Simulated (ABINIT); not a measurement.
# Quasiparticle gap of CsPbF3 (Pm-3m) in ABINIT, part 3 of 3

How does a plane-wave GW calculation on CsPbF3 (Pm-3m) run from the first input to the gap?

ABINIT 10.8.3; PBEsol and many-body steps on it, plane waves. Known limits of the many-body steps: not at the basis limit; screening head approximate; coarse k mesh.

So far. Step 4 (Empty states on the mesh, 2×2×2 mesh, 172 bands): On this mesh the gap is 1.454 eV. Step 5 (Screening, 2×2×2 mesh, 158 bands, screening to 98 eV): Local fields lower ε∞ by 11 %. On a Γ-centred mesh this coarse the value itself is usually too large, while a short band sum pulls it down.

## Step 6: Self-energy, 2×2×2 mesh, 158 bands, screening to 98 eV

The self-energy is evaluated for the states that the input lists, and the levels follow from it, in one-shot runs by the linearised quasiparticle equation.

This step: G0W0 on PBEsol with spin-orbit coupling, plane waves, norm-conserving pseudopotentials.

Contents of run.abi:

```
acell 3*1.0 Angstrom
rprim 
  4.774800000000 0.000000000000 0.000000000000
  0.000000000000 4.774800000000 0.000000000000
  0.000000000000 0.000000000000 4.774800000000
ntypat 3
znucl 55 82 9
natom 5
typat 1 2 3 3 3
xred 
  0.500000000000 0.500000000000 0.500000000000
  0.000000000000 0.000000000000 0.000000000000
  0.500000000000 0.000000000000 0.000000000000
  0.000000000000 0.500000000000 0.000000000000
  0.000000000000 0.000000000000 0.500000000000
pp_dirpath "pseudos"
pseudos "Cs.upf, Pb.upf, F.upf"
ecut 36
nspinor 2
ngkpt 2 2 2
nshiftk 1
shiftk 0 0 0
kptopt 1
chksymbreak 0
istwfk *1
occopt 1
irdwfk 1
optdriver 4
nband 158
gwcalctyp 0
ecutsigx 36
symsigma 0
nkptgw 2
kptgw 
  0.5000000000 0.5000000000 0.5000000000
  0.0000000000 0.0000000000 0.0000000000
bdgw 
  47 58
  49 58
ecuteps 3.6
irdscr 1
ppmodel 1
indata_prefix "in"
outdata_prefix "out"
tmpdata_prefix "tmp"
```

Started as:

```console
OMP_NUM_THREADS=1 mpirun -n 8 abinit run.abi > log
```

Numbers of over 12 decimals in the logs are rounded to 6 here.

What it wrote:

```text
.Version 10.8.3 of ABINIT. v10.8.2 released Aug 2026.

 Symmetries : space group Pm -3 m (#221); Bravais cP (primitive cubic)
[... echo of the input left out ...]
== DATASET  1 ==================================================================
-   mpi_nproc: 8, omp_nthreads: 1 (-1 if OMP is not activated)

--- !DatasetInfo
iteration_state: {dtset: 1, }
dimensions: {natom: 5, nkpt: 4, mband: 158, nsppol: 1, nspinor: 2, nspden: 1, mpw: 7624, }
cutoff_energies: {ecut:  36.0, pawecutdg:  -1.0, }
electrons: {nelect:   5.20000000E+01, charge:   0.00000000E+00, occopt:   1.00000000E+00, tsmear:   1.00000000E-02, }

 SIGMA: Calculation of the GW corrections

 Based on a program developped by R.W. Godby, V. Olevano, G. Onida, and L. Reining.
 Incorporated in ABINIT by V. Olevano, G.-M. Rignanese, and M. Torrent.
.Using double precision arithmetic ; gwpc =  8

[... cell and pseudopotentials left out ...]
--------------------------------------------------------------------------------

 ==== K-mesh for the wavefunctions ====
 Number of points in the irreducible wedge :     4
[... list of points left out ...]
 Together with 48 symmetry operations and time-reversal symmetry
 yields     8 points in the full Brillouin Zone.

 ==== Q-mesh for screening function ====
 Number of points in the irreducible wedge :     4
[... list of points left out ...]
 Together with 48 symmetry operations and time-reversal symmetry
 yields     8 points in the full Brillouin Zone.

 vcoul_init : cutoff-mode = AUXILIARY_FUNCTION
 q-points for optical limit:   1
     1)      0.000010    0.000020    0.000030
 setmesh: FFT mesh size selected  =    50x   50x   50
          total number of points  =       125000

 Number of electrons calculated from density =   52.0000; Expected =   52.0000
 average of density, n =  0.070785
 r_s =    1.4997
 omega_plasma =   25.6641 [eV]

 === KS Band Gaps ===
  >>>> For spin  1
   Minimum direct gap =   1.4544 [eV], located at k-point      :   0.5000  0.5000  0.5000
   Fundamental gap    =   1.4544 [eV], Top of valence bands at :   0.5000  0.5000  0.5000
                                       Bottom of conduction at :   0.5000  0.5000  0.5000
 SIGMA fundamental parameters:
 PLASMON POLE MODEL  1
 number of plane-waves for SigmaX                 7521
 number of plane-waves for SigmaC and W            251
 number of plane-waves for wavefunctions          7521
 number of bands                                   158
 number of independent spin polarizations            1
 number of spinorial components                      2
 number of k-points in IBZ                           4
 number of q-points in IBZ                           4
 number of symmetry operations                      48
 number of k-points in BZ                            8
 number of q-points in BZ                            8
 number of frequencies for dSigma/dE                 9
 frequency step for dSigma/dE [eV]                0.25
 number of omega for Sigma on real axis              0
 max omega for Sigma on real axis  [eV]           0.00
 zcut for avoiding poles [eV]                     0.10

 EPSILON^-1 parameters (SCR file):
 dimension of the eps^-1 matrix on file            251
 dimension of the eps^-1 matrix used               251
 number of plane-waves for wavefunctions          7521
 number of bands                                   158
 number of q-points in IBZ                           4
 number of frequencies                               2
 number of real frequencies                          1
 number of imag frequencies                          1

 matrix elements of self-energy operator (all in [eV])

 Perturbative Calculation

--- !SelfEnergy_ee
iteration_state: {dtset: 1, }
kpoint     : [   0.500,    0.500,    0.500, ]
spin       : 1
KS_gap     :    1.454
QP_gap     :    3.037
Delta_QP_KS:    1.583
data: !SigmaeeData |
     Band     E0 <VxcDFT>   SigX SigC(E0)      Z dSigC/dE  Sig(E)    E-E0       E
       47   0.664 -21.827 -29.357   6.316   0.749  -0.336 -22.735  -0.908  -0.245
       48   0.664 -21.827 -29.360   6.321   0.749  -0.336 -22.734  -0.907  -0.244
       49   0.664 -21.827 -29.359   6.320   0.749  -0.336 -22.734  -0.908  -0.244
       50   0.664 -21.827 -29.357   6.319   0.749  -0.336 -22.733  -0.906  -0.243
       51   4.270 -21.825 -25.648   3.699   0.787  -0.270 -21.923  -0.097   4.173
       52   4.270 -21.825 -25.648   3.701   0.787  -0.270 -21.921  -0.096   4.175
       53   5.725 -11.333  -6.884  -2.679   0.840  -0.190  -9.846   1.487   7.212
       54   5.725 -11.333  -6.884  -2.680   0.840  -0.190  -9.846   1.487   7.212
       55   7.133  -9.986  -5.629  -2.959   0.843  -0.187  -8.808   1.178   8.311
       56   7.133  -9.986  -5.668  -2.965   0.842  -0.188  -8.847   1.139   8.272
[...]
--- !SelfEnergy_ee
iteration_state: {dtset: 1, }
kpoint     : [   0.000,    0.000,    0.000, ]
spin       : 1
KS_gap     :    8.094
QP_gap     :    9.867
Delta_QP_KS:    1.773
data: !SigmaeeData |
     Band     E0 <VxcDFT>   SigX SigC(E0)      Z dSigC/dE  Sig(E)    E-E0       E
[...]
54   8.625  -7.827  -3.458  -3.316   0.851  -0.174  -6.931   0.896   9.521
       55   8.743  -7.586  -3.323  -3.179   0.850  -0.177  -6.665   0.921   9.664
       56   8.743  -7.586  -3.323  -3.179   0.850  -0.177  -6.665   0.921   9.664
       57   8.743  -7.586  -3.323  -3.179   0.850  -0.177  -6.665   0.921   9.664
       58   8.743  -7.586  -3.323  -3.179   0.850  -0.177  -6.665   0.921   9.664

== END DATASET(S) ==============================================================
================================================================================

 -outvars: echo values of variables after computation  --------
           etotal      0.0000000000E+00
            nband         158
             nkpt           4
          spgroup         221
 [... the other variables as echoed above ...]

 Calculation completed.
```

Elapsed: 35 s, on 8 MPI ranks of Arm Neoverse V1, shared host; peak memory 3.1 GiB.

This step gave:

- G0W0 gap on the points computed: 3.037 eV
- starting gap on the mesh: 1.454 eV
- k of the valence top: 0.5, 0.5, 0.5
- k of the conduction bottom: 0.5, 0.5, 0.5
- Z at the valence top: 0.787
- Z at the conduction bottom: 0.84
- least direct G0W0 gap on the computed points: 3.037 eV

The gap on the mesh goes from 1.45 eV to 3.04 eV, a correction of +1.58 eV.

Limits: finite bands, cutoff and mesh; screening head approximate; coarse k mesh. v1 is the top filled band, c1 the lowest empty one. Levels before and after the correction, in eV, zero at the valence-band top of each column:

|  | conduction bottom | valence top |
| --- | --- | --- |
| Kohn-Sham | 1.45 | 0.00 |
| G0W0 | 3.04 | 0.00 |

|  | level | energy (eV) |
| --- | --- | --- |
| Kohn-Sham | (0.5 0.5 0.5) v6-v3 | -3.607 |
| Kohn-Sham | (0.5 0.5 0.5) v2-v1 | 0.000 |
| Kohn-Sham | (0.5 0.5 0.5) c1-c2 | 1.454 |
| Kohn-Sham | (0.5 0.5 0.5) c3 | 2.863 |
| Kohn-Sham | (0.5 0.5 0.5) c4 | 2.863 |
| Kohn-Sham | (0.5 0.5 0.5) c5 | 2.863 |
| Kohn-Sham | (0.5 0.5 0.5) c6 | 2.863 |
| G0W0 | (0.5 0.5 0.5) v6-v3 | -4.420 |
| G0W0 | (0.5 0.5 0.5) v2-v1 | -0.002 |
| G0W0 | (0.5 0.5 0.5) c1-c2 | 3.037 |
| G0W0 | (0.5 0.5 0.5) c3 | 4.136 |
| G0W0 | (0.5 0.5 0.5) c4 | 4.097 |
| G0W0 | (0.5 0.5 0.5) c5 | 4.132 |
| G0W0 | (0.5 0.5 0.5) c6 | 4.100 |

## Step 7: Where the time went

Times are wall times on 8 MPI ranks of Arm Neoverse V1, shared host, good to a factor of about two.

| step | time | share | memory (GiB) |
| --- | --- | --- | --- |
| ground state | 3.3 min | 29 % | 0.91 |
| bands along the symmetry lines | 4 min | 36 % | 1.1 |
| empty states on the mesh | 3 min | 26 % | 0.76 |
| screening | 23 s | 3 % | 3.2 |
| self-energy | 35 s | 5 % | 3.1 |

## Step 8: Outcome

| Property | Result |
| --- | --- |
| PBEsol gap | 1.45 eV, direct |
| G0W0 gap on the mesh | 3.04 eV |
| GW settings | 2×2×2 mesh, 158 bands, screening to 98 eV, Godby-Needs plasmon pole |
| known limits | not at the basis limit; screening head approximate; coarse k mesh |

In words: G0W0 moves the gap on the mesh from 1.45 eV to 3.04 eV (+1.58 eV), with Z of 0.79 and 0.84 at the edges. Local fields lower the RPA ε∞ on this mesh from 8.57 to 7.62; a Γ-centred mesh this coarse tends to raise both, most where the direct gap is narrow, while a short band sum lowers them. Only 2 of the mesh's irreducible points were corrected, so a valley elsewhere could overtake. Bands and cutoff are finite, so the gap is not at the basis limit. The miss can reach some tenths of an eV and take either sign; the mesh is an error of its own. In the G0W0 run levels were corrected at 2 k points alone, so a gap called «on the mesh» is the least over those, and an edge elsewhere would be missed. The 2×2×2 mesh is coarse for this cell, which bears on the long-range parts of exchange and screening. This is the ideal cubic cell; many perovskites, halides above all, are cubic only on average, and local tilts or off-centring can widen the gap. The long-wavelength limit of the screening leaves out the non-local commutator, which shifts ε∞.

[Paths, hosts, dates, memory and timing lines, banners, echoed tables and standing remarks are left out of the program output.]

[Logs are printed without paths, hosts, clocks, repeated set-up lines and the standing remarks that a program may print on its own settings, such as how far it seeks lower states.]

[Runs of the session that timed out or met a known fault of the program may be left out.]

[Hosts, paths, dates, database ids (printed as entryN), source tags and the programs' standing remarks are cut or masked in the printed files.]

[G0W0 gaps are taken among the corrected bands and points alone; a level outside them can change the order at an edge.]

[Where the unnamed code stands beside ABINIT at settings called matched, ABINIT's density can come from a denser mesh and the files from another edition; pairs whose starting gaps differed by over 0.03 eV were left out, so agreement reads better than it is.]
